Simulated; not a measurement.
# ZrSi2: convergence and level of theory in optics

Aim: to see which settings the spectrum of ZrSi2 depends on, and what each costs. The cell comes from an older database entry, whose edges can differ from later determinations, mostly by under a per cent.

Calculated with an electronic-structure code; DFT, PBE, plane-wave PAW, default files, scalar-relativistic, independent-particle optical response without local fields.

The database entry behind the starting cell differs from later determinations by our own check (a about 0.3 % long), so it need not match the best structure at ambient conditions.

## (1) The structure

Symmetry: Cmcm, No. 63, orthorhombic system. The conventional cell has a = 3.706 Å, b = 14.735 Å, c = 3.672 Å, α = 90.00°, β = 90.00°, γ = 90.00°. Nearest to Zr lie 10 Si at 2.72 to 2.97 Å. Nearest to Si lie 4 Si at 2.61 Å and 4 Zr at 2.81 to 2.83 Å. Nearest to Si lie 2 Si at 2.40 Å and 6 Zr at 2.72 to 2.97 Å. Farther neighbours are not listed.

## (2) Spectrum

The spectrum is a sum over vertical transitions between filled and empty bands at the fixed density, so many empty bands are needed.

input.yaml reads:

```yaml
crystal:
  lattice:
    - [1.853, -7.3675, 0.0]
    - [1.853, 7.3675, 0.0]
    - [0.0, 0.0, 3.672]
  atoms:
    - { symbol: Zr, position: [0.1054, 0.8946, 0.25] }
    - { symbol: Zr, position: [0.8946, 0.1054, 0.75] }
    - { symbol: Si, position: [0.7504, 0.2496, 0.25] }
    - { symbol: Si, position: [0.2496, 0.7504, 0.75] }
    - { symbol: Si, position: [0.4478, 0.5522, 0.25] }
    - { symbol: Si, position: [0.5522, 0.4478, 0.75] }
kpoints:
  mp_grid: { grid: [6, 6, 6] }
scf:
  occupations: { method: fermi_dirac, width: 0.05 }
hamiltonian:
  xc: pbe
  pseudopotentials: { kind: paw }
output:
  optics:
    e_range: [0, 20]
    de: 0.05
    sigma: 0.1
    drude_damping: 0.1
    nscf_kmesh: { grid: [6, 6, 6] }
    bands: { spectra_wanted_up_to: 20 }
```

Command:

```
$ dft run input.yaml --threads 4 --pin off --max-ram 8192MiB --backend cpu --events-out ev --progress --plain --runs-dir out
```

Numbers of over 12 decimals in the logs are rounded to 6 here.

Output:

```text
[...]
Crystal: 6 atoms, lattice volume = 100.260 Å³
Basis set: ecut = 420 eV, 1963 PW (Γ), FFT grids on a1+a2, a2, a3
Bands: 26, of which v1, the nominal top of the filled ones, is band 20 counted from 1 (19 counted from 0)
[...]
Space group: Cmcm (ITA 63), of the structure as read, at distance tolerance 4.6e-5 Å
k-points: 52 of 216
[...]
SCF 1 converged in 9 iterations: F = -10914.893255 eV  dr2 = 3.45e-13
[...]
SCF converged after 9 iterations
Free energy (F): -10914.893255 eV
[...]
Fermi energy:    12.699837 eV
[...]
(head of the table of spectra)
# intraband_term = drude
# n_periodic_directions = 3
# eps1_interband_at_0(xx yy zz xy xz yz) = 153.497718 76.244141 81.393301 0.000000 -0.000000 0.000000
# eps1_interband_at_0_completed(xx yy zz) = 153.517540 76.264701 81.413807
# k_sum = mesh_cells
# eps2_relative_error = 0.0009
# drude_weight_relative_error = 0.0047
# eps1_interband_at_0_relative_error = 0.0164
# f_sum_interband_n_eff(xx yy zz) = 33.552661 34.054163 33.363291
# f_sum_interband_n_eff_momentum_only(xx yy zz) = 34.295556 34.960424 34.062496
# fermi_ev = 12.686112
# fermi_mp_grid = 6 6 6
# fermi_mp_shift = 0 0 0
# occupation_method = fermi_dirac
# smearing_width_ev = 5e-2
# drude_damping_ev = 1e-1
# drude_plasma_energy_squared_ev2(xx yy zz xy xz yz) = 14.955616 6.588384 17.786081 0.000000 0.000000 0.000000
# drude_plasma_energy_ev(xx yy zz) = 3.867249 2.566785 4.217355
# f_sum_intraband_n_eff(xx yy zz) = 1.087472 0.479063 1.293284
# f_sum_n_eff(xx yy zz) = 34.640133 34.533226 34.656575 of n_electrons = 40.000000
```

Wall time 3.4 min (4 threads of Arm Neoverse V1, shared host); peak memory 1.6 GiB; 13 min of CPU time.

Read-outs, printed or worked out from the files:

```
main peak of the optical conductivity above 1 eV, first axis : 5.183 eV
Drude plasma energy, first axis                              : 3.867 eV
bands summed                                                 : 70
spectra valid up to                                          : 23.18 eV
program's estimate of the k-sum error in Im epsilon          : 0.09 %
electrons in the f-sum                                       : 34.64
```

The Im ε has structure finer than the step of the table below, so its rows give means over 0.5 eV, whole bins alone (the curve runs from 0.3 to 17.1 eV). Peaks (eV: height): E ∥ x 2.15: 27.9; E ∥ y 2.25: 33.5; E ∥ z 1.60: 28.1, 3.90: 24.7.

The Im ε by photon energy; means over each step:

```csv
photon energy (eV),E ∥ x,E ∥ y,E ∥ z
1.0,40.2,26.6,22.7
1.5,23.1,26.6,26.0
2.0,27.1,29.0,24.4
2.5,21.2,30.9,21.8
3.0,19.0,25.8,22.0
3.5,19.7,18.4,21.5
4.0,17.6,14.4,23.3
4.5,16.3,13.5,18.5
5.0,15.9,16.1,15.0
5.5,12.1,12.9,13.4
6.0,9.82,11.6,11.0
6.5,8.44,9.98,7.94
7.0,6.44,6.63,6.09
7.5,4.55,5.11,4.56
8.0,3.57,3.98,3.27
8.5,2.82,2.93,2.48
9.0,2.48,2.22,2.04
9.5,2.07,1.88,1.55
10.0,1.59,1.41,1.26
10.5,1.22,1.14,1.03
11.0,1.000,0.980,0.850
11.5,0.757,0.807,0.677
12.0,0.604,0.651,0.557
12.5,0.499,0.475,0.461
13.0,0.492,0.387,0.392
13.5,0.365,0.319,0.325
14.0,0.282,0.264,0.277
14.5,0.235,0.236,0.231
15.0,0.200,0.198,0.200
15.5,0.174,0.176,0.209
16.0,0.151,0.155,0.184
16.5,0.125,0.134,0.157
```

## (3) Functional LDA

The cell stays as it is, so only the potential changes with the functional.

This step: DFT, LDA, plane-wave PAW, default files, scalar-relativistic, independent-particle optical response without local fields.

input.yaml: that of step 2 with these lines changed.

```diff
@@ -17,3 +17,3 @@
 hamiltonian:
-  xc: pbe
+  xc: lda
   pseudopotentials: { kind: paw }
```

Output:

```text
[...]
Crystal: 6 atoms, lattice volume = 100.260 Å³
Basis set: ecut = 420 eV, 1963 PW (Γ), FFT grids on a1+a2, a2, a3
Bands: 26, of which v1, the nominal top of the filled ones, is band 20 counted from 1 (19 counted from 0)
[...]
k-points: 52 of 216
[...]
SCF 1 converged in 9 iterations: F = -10594.007195 eV  dr2 = 6.22e-13
[...]
SCF converged after 9 iterations
Free energy (F): -10594.007195 eV
[...]
Fermi energy:    12.449911 eV
[...]
(head of the table of spectra)
# intraband_term = drude
# n_periodic_directions = 3
[...]
# eps1_interband_at_0_completed(xx yy zz) = 154.610906 76.582048 81.710268
# k_sum = mesh_cells
# eps2_relative_error = 0.0009
# drude_weight_relative_error = 0.0046
# eps1_interband_at_0_relative_error = 0.0158
# f_sum_interband_n_eff(xx yy zz) = 33.484215 33.980729 33.301500
# f_sum_interband_n_eff_momentum_only(xx yy zz) = 34.417428 35.083762 34.191995
# fermi_ev = 12.437181
# fermi_mp_grid = 6 6 6
# fermi_mp_shift = 0 0 0
# occupation_method = fermi_dirac
# smearing_width_ev = 5e-2
# drude_damping_ev = 1e-1
[...]
# drude_plasma_energy_ev(xx yy zz) = 3.865678 2.575007 4.199932
# f_sum_intraband_n_eff(xx yy zz) = 1.086588 0.482137 1.282620
# f_sum_n_eff(xx yy zz) = 34.570803 34.462866 34.584121 of n_electrons = 40.000000
```

Wall time 3.5 min (4 threads); peak memory 1.6 GiB; 13 min of CPU time.

This step gave:

| Item | Value |
| --- | --- |
| main peak of the optical conductivity above 1 eV, first axis | 5.109 eV |
| Drude plasma energy, first axis | 3.866 eV |
| spectra valid up to | 23.05 eV |
| electrons in the f-sum | 34.57 |

The runs together, line E ∥ x. Im ε, E ∥ x against photon energy; read off at these points:

```csv
photon energy (eV),base run,functional LDA
0.50,71.3,72.5
1.00,39.1,38.6
1.50,21.8,21.7
2.00,26.3,26.6
2.15,27.9,28.4
2.50,20.7,20.8
3.00,18.9,19.4
3.50,20.6,20.2
4.00,17.7,17.9
4.50,16.1,16.4
5.00,16.1,16.4
5.50,11.4,11.3
6.00,9.93,9.86
6.50,8.57,8.81
7.00,6.33,5.88
7.50,4.48,4.40
8.00,3.54,3.39
8.50,2.86,2.83
9.00,2.51,2.45
9.50,2.07,2.05
10.00,1.59,1.53
10.50,1.21,1.18
11.00,1.01,0.984
11.50,0.783,0.755
12.00,0.624,0.615
12.50,0.499,0.500
13.00,0.478,0.475
13.50,0.351,0.338
14.00,0.283,0.282
14.50,0.233,0.233
15.00,0.201,0.200
15.50,0.176,0.175
16.00,0.150,0.150
16.50,0.122,0.124
17.00,0.107,0.105
```

The conductivity's main peak above 1 eV goes from 5.18 to 5.11 eV and the Drude plasma energy along the first axis stays at 3.87 eV, at about the same cost.

## (4) Functional r2SCAN

r2SCAN is a meta-GGA; through the kinetic-energy density it tends to open gaps somewhat over a GGA.

This step: DFT, r2SCAN, plane-wave PAW, default files, scalar-relativistic, independent-particle optical response without local fields.

input.yaml: that of step 3 with these lines changed.

```diff
@@ -17,3 +17,3 @@
 hamiltonian:
-  xc: lda
+  xc: r2scan
   pseudopotentials: { kind: paw }
```

Output:

```text
[...]
Crystal: 6 atoms, lattice volume = 100.260 Å³
Basis set: ecut = 500 eV, 2557 PW (Γ), FFT grids on a1+a2, a2, a3, exchange–correlation on 120×240×108 points (64 copies of the dense FFT grid, shifted against one another)
Bands: 26, of which v1, the nominal top of the filled ones, is band 20 counted from 1 (19 counted from 0)
[...]
k-points: 52 of 216
[...]
SCF 1 converged in 10 iterations: F = -10950.277025 eV  dr2 = 1.44e-12
[...]
SCF converged after 10 iterations
Free energy (F): -10950.277025 eV
[...]
Fermi energy:    12.780912 eV
[...]
(head of the table of spectra)
# intraband_term = drude
# n_periodic_directions = 3
[...]
# eps1_interband_at_0_completed(xx yy zz) = 142.225369 69.941803 73.746895
# k_sum = mesh_cells
# eps2_relative_error = 0.0016
# drude_weight_relative_error = 0.0042
# eps1_interband_at_0_relative_error = 0.0145
# f_sum_interband_n_eff(xx yy zz) = 35.333068 35.854948 35.103734
# f_sum_interband_n_eff_momentum_only(xx yy zz) = 32.596707 33.215139 32.348042
# fermi_ev = 12.759653
# fermi_mp_grid = 6 6 6
# fermi_mp_shift = 0 0 0
# occupation_method = fermi_dirac
# smearing_width_ev = 5e-2
# drude_damping_ev = 1e-1
[...]
# drude_plasma_energy_ev(xx yy zz) = 3.920017 2.569259 4.342885
# f_sum_intraband_n_eff(xx yy zz) = 1.117351 0.479987 1.371419
# f_sum_n_eff(xx yy zz) = 36.450419 36.334935 36.475153 of n_electrons = 40.000000
```

Elapsed: 4.4 min, on 4 threads; peak memory 1.9 GiB.

This step gave:

- main peak of the optical conductivity above 1 eV, first axis: 5.635 eV
- Drude plasma energy, first axis: 3.920 eV
- spectra valid up to: 24.67 eV
- program's estimate of the k-sum error in Im epsilon: 0.16 %
- electrons in the f-sum: 36.45

The Im ε, E ∥ x has structure finer than the step of the table below, so its rows give means over 0.5 eV, whole bins alone (the curve runs from 0.3 to 17.1 eV). Peaks (eV: height): base run 2.15: 27.9; functional r2SCAN 1.95: 25.7.

The runs together, line E ∥ x. The Im ε, E ∥ x by photon energy; means over each step:

```csv
photon energy (eV),base run,functional r2SCAN
1.0,40.2,41.3
1.5,23.1,22.6
2.0,27.1,24.7
2.5,21.2,21.4
3.0,19.0,16.7
3.5,19.7,17.9
4.0,17.6,16.8
4.5,16.3,15.5
5.0,15.9,14.2
5.5,12.1,14.1
6.0,9.82,10.6
6.5,8.44,8.82
7.0,6.44,7.70
7.5,4.55,6.25
8.0,3.57,4.47
8.5,2.82,3.58
9.0,2.48,2.79
9.5,2.07,2.50
10.0,1.59,2.13
10.5,1.22,1.69
11.0,1.000,1.30
11.5,0.757,1.06
12.0,0.604,0.824
12.5,0.499,0.648
13.0,0.492,0.525
13.5,0.365,0.478
14.0,0.282,0.451
14.5,0.235,0.314
15.0,0.200,0.259
15.5,0.174,0.216
16.0,0.151,0.184
16.5,0.125,0.165
```

The conductivity's main peak above 1 eV goes from 5.18 to 5.63 eV and the Drude plasma energy along the first axis goes from 3.87 to 3.92 eV, at 1.3 times the base run's time.

## (5) Spin-orbit coupling

Spin-orbit coupling splits p, d and f bands, most on heavy atoms, and doubles the states to solve for.

This step: DFT, PBE, plane-wave PAW, default files, with spin-orbit coupling, independent-particle optical response without local fields.

input.yaml: that of step 4 with these lines changed.

```diff
@@ -17,4 +17,7 @@
 hamiltonian:
-  xc: r2scan
-  pseudopotentials: { kind: paw }
+  xc: pbe
+  pseudopotentials: { kind: paw_fr }
+magnetization:
+  noncollinear: true
+  spin_orbit: true
 output:
```

Output:

```text
basis.fft_grid_basis auto: the FFT boxes are laid along the combinations [[1, 1, 0], [0, 1, 0], [0, 0, 1]] of the cell's own vectors, 3.706, 7.597 and 3.672 Å long. The dense box has 25×54×25 points. Along the cell's own vectors, as sized, it would have 54×54×25, 2.16 times as many. Of the 8 symmetry operations that the crystal satisfies within crystal.symmetry.tolerance (time reversal apart; of a slab, those that ke [...]
Engine: dft, aarch64-unknown-linux-gnu
Pseudopotentials: kind: paw_fr
Pseudopotential: Zr, paw_fr, valence charge 12, recommended cutoff 420 eV (normal), Zr.paw#standard-fr
Pseudopotential: Si, paw_fr, valence charge 4, recommended cutoff 420 eV (normal), Si.paw#standard-fr
Functional definition: PBE
  parameter kappa = 0.804
  parameter beta = 0.066725
  exchange = pbe_x(kappa = kappa, mu = beta*pi^2/3)
  correlation = pbe_c(beta = beta)
non-collinear run that drives no moment, with spin-orbit: no starting moment large enough to seed its density (crystal.atoms[].spin), no starting occupations that ask for one, no magnetisation constraint and no magnetic field, so the semilocal B_xc is pinned to zero
Crystal: 6 atoms, lattice volume = 100.260 Å³
Basis set: ecut = 420 eV, 1963 PW (Γ), FFT grids on a1+a2, a2, a3
Bands: 52, of which v1, the nominal top of the filled ones, is band 40 counted from 1 (39 counted from 0)
Symmetry: 8 space group operations + 8 with time reversal
Magnetic group: BNS 63.458 (UNI 556), of the structure as read, at distance tolerance 4.6e-5 Å
k-points: 52 of 216
Projection manifold: j_resolved (fully-relativistic pseudo-atomic orbitals)
Non-local potential: Zr, projectors of the file, l = 0: 3, l = 1: 4, l = 2: 4, l = 3: 4
Non-local potential: Si, projectors of the file, l = 0: 2, l = 1: 4, l = 2: 4
PAW form: soft (Blöchl's): semilocal exchange-correlation on the pseudo side does not see the compensation charge
PAW one-centre angular grid: Zr, 590 points (default); XC on 64 Gauss nodes
PAW one-centre angular grid: Si, 110 points (default); XC on 64 Gauss nodes
Initial density: superposition of atomic densities (chi_scale 0.1, normalization cell, long waves kept (reshape's long-wave potential 0.06 eV rms))
Initial wavefunctions: pseudopotential atomic-orbital guess
Functional: x = pbe(κ = 0.804, μ = 0.219515), c = pbe(β = 0.066725)
SCF iter   1: F=—  HF=-10917.119263 eV  |F-HF|=—  |Δ(HF+E_count)|=         —  Δρ=3.14e-2  dr2=2.80e0  dr2_m=0.00e0 (ungated)  ethr=3.10e-3  |M|=0.00e0 ∫|m|=0.00e0 μB  |m|>n=0.0e0 m-floor=0.0e0 τ_xc=0.0e0  β_m=0.30  ⟨swp⟩=6.1  Hψ=7167  notcnv=0  defer=2
preconditioner: auto → Kerker (q_TF=auto, 2.341 Å⁻¹)  [metal: Δε(μ)=0.033 eV  Ē_g=6.524 eV  σ=0.050 eV  W_gap=0.16  n_scr=18 (ndim 8)  ℏωp=18.2 eV  f_vac=0.000  D(μ)=2.01/eV (n_scr^D=10)]
spin=Noncollinear: Kerker preconditioning applied to the charge; magnetization (m_x, m_y, m_z) channels mix plain (no charge-response kernel on spin).
SCF iter   2: F=—  HF=-10916.898589 eV  |F-HF|=—  |Δ(HF+E_count)|=   2.21e-1  Δρ=2.38e-2  dr2=1.57e0  dr2_m=0.00e0 (ungated)  ethr=3.10e-3  |M|=0.00e0 ∫|m|=0.00e0 μB  |m|>n=0.0e0 m-floor=0.0e0 τ_xc=0.0e0  β_m=0.65  ⟨swp⟩=1.0  Hψ=1560  notcnv=0  defer=22
SCF iter   3: F=—  HF=-10916.614112 eV  |F-HF|=—  |Δ(HF+E_count)|=   2.84e-1  Δρ=3.57e-3  dr2=2.09e-2  dr2_m=0.00e0 (ungated)  ethr=3.10e-3  |M|=0.00e0 ∫|m|=0.00e0 μB  |m|>n=0.0e0 m-floor=0.0e0 τ_xc=0.0e0  β_m=0.76  ⟨swp⟩=3.0  Hψ=2044  notcnv=0  defer=24
SCF iter   4: F=—  HF=-10916.609774 eV  |F-HF|=—  |Δ(HF+E_count)|=   4.34e-3  Δρ=1.13e-3  dr2=1.61e-3  dr2_m=0.00e0 (ungated)  ethr=5.22e-5  |M|=0.00e0 ∫|m|=0.00e0 μB  |m|>n=0.0e0 m-floor=0.0e0 τ_xc=0.0e0  β_m=0.88  ⟨swp⟩=2.4  Hψ=2304  notcnv=0  defer=176
SCF iter   5: F=—  HF=-10916.609773 eV  |F-HF|=—  |Δ(HF+E_count)|=   3.11e-7  Δρ=2.47e-4  dr2=7.43e-5  dr2_m=0.00e0 (ungated)  ethr=4.01e-6  |M|=0.00e0 ∫|m|=0.00e0 μB  |m|>n=0.0e0 m-floor=0.0e0 τ_xc=0.0e0  β_m=0.94  ⟨swp⟩=2.2  Hψ=1899  notcnv=0  defer=176
SCF iter   6: F=—  HF=-10916.609773 eV  |F-HF|=—  |Δ(HF+E_count)|=   7.31e-7  Δρ=3.51e-5  dr2=2.55e-6  dr2_m=0.00e0 (ungated)  ethr=1.86e-7  |M|=0.00e0 ∫|m|=0.00e0 μB  |m|>n=0.0e0 m-floor=0.0e0 τ_xc=0.0e0  β_m=0.97  ⟨swp⟩=2.2  Hψ=1736  notcnv=0  defer=176
SCF iter   7: F=—  HF=-10916.609578 eV  |F-HF|=—  |Δ(HF+E_count)|=   1.94e-4  Δρ=6.19e-6  dr2=5.32e-8  dr2_m=0.00e0 (ungated)  ethr=6.38e-9  |M|=0.00e0 ∫|m|=0.00e0 μB  |m|>n=0.0e0 m-floor=0.0e0 τ_xc=0.0e0  β_m=0.98  ⟨swp⟩=2.8  Hψ=2200  notcnv=0  defer=176
SCF iter   8: F=—  HF=-10916.609578 eV  |F-HF|=—  |Δ(HF+E_count)|=   2.14e-9  Δρ=1.17e-6  dr2=1.59e-9  dr2_m=0.00e0 (ungated)  ethr=1.33e-10  |M|=0.00e0 ∫|m|=0.00e0 μB  |m|>n=0.0e0 m-floor=0.0e0 τ_xc=0.0e0  β_m=0.99  ⟨swp⟩=2.5  Hψ=2258  notcnv=0  defer=176
SCF iter   9: F=—  HF=-10916.609578 eV  |F-HF|=—  |Δ(HF+E_count)|=  2.18e-11  Δρ=2.56e-7  dr2=7.23e-11  dr2_m=0.00e0 (ungated)  ethr=3.98e-12  |M|=0.00e0 ∫|m|=0.00e0 μB  |m|>n=0.0e0 m-floor=0.0e0 τ_xc=0.0e0  β_m=1.00  ⟨swp⟩=2.7  Hψ=2281  notcnv=0  defer=176
SCF iter  10: F=-10916.609578 eV  HF=-10916.609578 eV  |F-HF|=1.82e-12  |Δ(HF+E_count)|=  1.82e-12  Δρ=4.25e-8  dr2=2.99e-12  dr2_m=0.00e0 (ungated)  ethr=1.00e-12  |M|=0.00e0 ∫|m|=0.00e0 μB  |m|>n=0.0e0 m-floor=0.0e0 τ_xc=0.0e0  ⟨swp⟩=10.8  Hψ=3997  notcnv=0
SCF 1 converged in 10 iterations: F = -10916.609578 eV  dr2 = 2.99e-12
[...]
NSCF: frozen V_eff on 52 k-points
```

The job ended after 18 min (4 threads; peak memory 4.6 GiB).

The column dr2 measures how far the density is from self-consistency, as an energy; F and HF (Harris–Foulkes) agree once it is small.

The run was cut off at the time limit after its SCF cycle had converged; no result of it is taken.

## (6) Runs side by side

Missteps, static runs and runs along another axis are left out of this table.

Times are for 4 threads of Arm Neoverse V1, shared host. The runs compared:

```csv
no.,run,"main peak of the optical conductivity above 1 eV, first axis (eV)","Drude plasma energy, first axis (eV)",time,memory (GiB)
1,spectrum,5.183,3.867,3.4 min,1.6
2,functional LDA,5.109,3.866,3.5 min,1.6
3,functional r2SCAN,5.635,3.920,4.4 min,1.9
```

## (7) Outcome

| Property | Result |
| --- | --- |
| main peak of the optical conductivity above 1 eV, first axis | 5.18 eV |
| Drude plasma energy, first axis | 3.87 eV |

The Drude plasma energy along the first axis moves most in “functional r2SCAN” (+1 %). It changes by under 1 % in “functional LDA”. Along x the bare Drude plasma energy is 3.9 eV; Re ε first rises through zero at 1.29 eV, far lower, because interband transitions screen the carriers. Im ε is 24 there, so the loss peak at that energy is weak. In the base run ε includes the program's bounded estimate of what the bands above those summed add. The carriers' damping of 0.1 eV is typed, not computed; at 0.8 eV the carriers give 5 % of Im ε along the first axis; the rest comes from the sum over bands, which at low energy also holds close bands and the noise of the mesh. The Fermi-Dirac width of 0.05 eV acts as an electron temperature of 580 K in the carriers' term. Besides steps told in other documents, this task had 1 step that ran out of time; those not told in a step above aren't shown.

[Logs are printed without paths, hosts, clocks, repeated set-up lines and the standing remarks that a program may print on its own settings, such as how far it seeks lower states.]

[Hosts, paths, dates, database ids (printed as entryN), source tags and the programs' standing remarks are cut or masked in the printed files.]
